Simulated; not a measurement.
## La2O3 (P-3m1): free strain along a against strain, fitted and tested on a withheld row

System: La2O3 (P-3m1), 3 O and 2 La in the cell. From the study “La2O3 (P-3m1): modes against uniaxial strain along c”.

Method: DFT LDA, scalar-relativistic, plane waves, PAW; PAW set soft_1. Settings shared by all rows: cutoff 420 eV, 9×9×4 k-mesh. Spin-orbit coupling is left out, which can matter for the heavy elements here. The PAW files were made for PBE; the program adapts parts of them to the functional of the run, but their partial waves stay those of PBE, an approximation that was not tested in this session. Only the zone centre was solved, so an instability at another wavevector cannot show here.

Stress is positive in compression; energies are extrapolated to zero smearing, and E0 is that at rest; the edges not held and the atoms are relaxed in each cell.

The table, with one value held back:

```
strain (%)  free strain along a (%)
        -4                    1.069
        -3                    0.790
        -2                    0.519
        -1                    0.256
         0                    0.000
         1                   -0.249
         2                   -0.490
         3                        ?
         4                   -0.954
```

Choose a law, fit it, and give the withheld free strain along a (strain = 3 %).

**Law.** A free edge answers a strain in proportion at first, so a cubic holds the ratio and its change. In symbols, y = c0 + c1 x + c2 x² + c3 x³, both in %, with free strain along a in %.

**Fit.** Least squares on 8 rows gives c0 = -2.2784e-6, c1 = -0.25216, c2 = 0.003595 and c3 = -4.4391e-5.

```csv
strain (%),computed,fit,computed − fit
-4,1.069,1.0690,0.0000
-3,0.790,0.7900,0.0000
-2,0.519,0.5191,-0.0001
-1,0.256,0.2558,0.0002
0,0.000,0.0000,0.0000
1,-0.249,-0.2486,-0.0004
2,-0.490,-0.4903,0.0003
4,-0.954,-0.9540,0.0000
```

At zero strain the ratio is −c1 = 0.252, the Poisson ratio for this pair of directions.

**Prediction.** At strain = 3 % the law predicts -0.7253 %. The computed value is -0.726 %, within one unit of its last digit of the prediction. The row lies between fitted rows, so this is an interpolation. The miss is of the size of the rounding of the printed values.

Measured cost of this study's runs, whether or not they are used above (LDA, La2O3, 5 atoms, k-mesh 9×9×4, cutoff 420 eV), all on 8 threads of Arm Neoverse V2, shared host:

| run | runs | wall time |
| --- | --- | --- |
| cell relaxation | 10 | 3.4 to 16 s each |
| DFPT phonons | 9 | 52 to 55 s each |

[Logs are printed without paths, hosts, clocks, repeated set-up lines and the standing remarks that a program may print on its own settings, such as how far it seeks lower states.]

[Hosts, paths, dates, database ids (printed as entryN), source tags and the programs' standing remarks are cut or masked in the printed files.]
